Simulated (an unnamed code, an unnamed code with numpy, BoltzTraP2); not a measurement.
# Cs2O: Seebeck coefficient, 300 K against p-type doping, fitted and tested on a withheld row

System: Cs2O, 2 Cs and 1 O in the cell, space group R-3m. Cell as run: a = 6.874, b = 6.874, c = 6.874 Å, angles 33.9, 33.9, 33.9°, 3 atoms. From the study “Carriers in Cs2O”.

Method: DFT LDA, scalar-relativistic, plane waves, PAW (unnamed code). Settings shared by all rows: cutoff 420 eV. Semilocal functionals usually give gaps that are too small, and light masses that are too light along with them. Spin–orbit coupling is left out, which can shift and split bands of the heavier elements.

Boltzmann transport in rigid bands with a constant relaxation time, without phonon drag. Mean of the diagonal.

Computed values, one withheld:

```tsv
p-type doping (cm⁻³)	Seebeck coefficient, 300 K (μV/K)
1.000e17	901.8
1.000e18	703.4
3.000e18	608.9
1.000e19	505.5
3.000e19	412.0
1.000e20	312.3
3.000e20	?
1.000e21	146.4
```

**Question.** What Seebeck coefficient, 300 K should the row at p-type doping = 3.000e20 cm⁻³ hold? Fit a suitable law to the other rows.

**Law.** For a non-degenerate semiconductor the Seebeck coefficient moves by (k/e) ln 10 = 198 μV/K for each decade of carriers, a straight line in log10 n. Only rows with |S| over 200 μV/K (a picked bound, near the onset of degeneracy) and past any maximum of |S| are used. In symbols, S = c0 + c1 log10 n, with Seebeck coefficient, 300 K in μV/K.

**Fit.** Least squares on 6 rows: the means are 18.659 for log10 n and 573.983 for the value; the sums about the means are Sxx = 5.80337 and Sxy = -1142.26. So c1 = Sxy/Sxx = -196.827 and c0 = 573.983 − c1 × 18.659 = 4246.58.

```tsv
p-type doping (cm⁻³)	log10 n	computed	fit	computed − fit
1.000e17	17	901.8	900.52	1.28
1.000e18	18	703.4	703.69	-0.29
3.000e18	18.477	608.9	609.81	-0.91
1.000e19	19	505.5	506.87	-1.37
3.000e19	19.477	412.0	412.98	-0.98
1.000e20	20	312.3	310.04	2.26
```

The slope is -197 μV/K a decade, 99 % of the non-degenerate 198.

**Prediction.** At p-type doping = 3.000e20 cm⁻³, log10 n = 20.477, so the law predicts 216.15 μV/K. The computed value is 227.4 μV/K, 11.25 above the prediction (5.2 % of it). The row lies beyond the fitted rows, so this is an extrapolation. The miss is 8.5 times the rms residual of the fit, 1.32.

So the prediction fails: the law follows the fitted rows but not this one.

Measured cost of this study's runs, whether or not they are used above (unnamed code, LDA, Cs2O, 3 atoms, cutoff 420 eV), all on 2 threads of Arm Neoverse V2, shared host:

| run | k-mesh | dense mesh | runs | wall time |
| --- | --- | --- | --- | --- |
| SCF | 6×6×6 | – | 1 | 1.9 s |
| cell relaxation | 9×9×9 | – | 3 | 7.2 to 42 s each |
| SCF | 9×9×9 | – | 2 | 3.1 to 13 s each |
| SCF, dense-mesh levels and bands, from a saved state | 9×9×9 | 18×18×18 | 1 | 18 s |
| SCF and states at listed k-points, from a saved state | 9×9×9 | – | 1 | 7.4 s |

[Launcher and loader lines and one remark on files are left out of these logs.]

[Logs are printed without paths, hosts, clocks, repeated set-up lines and the standing remarks that a program may print on its own settings, such as how far it seeks lower states.]

[Hosts, paths, dates, database ids (printed as entryN), source tags and the programs' standing remarks are cut or masked in the printed files.]
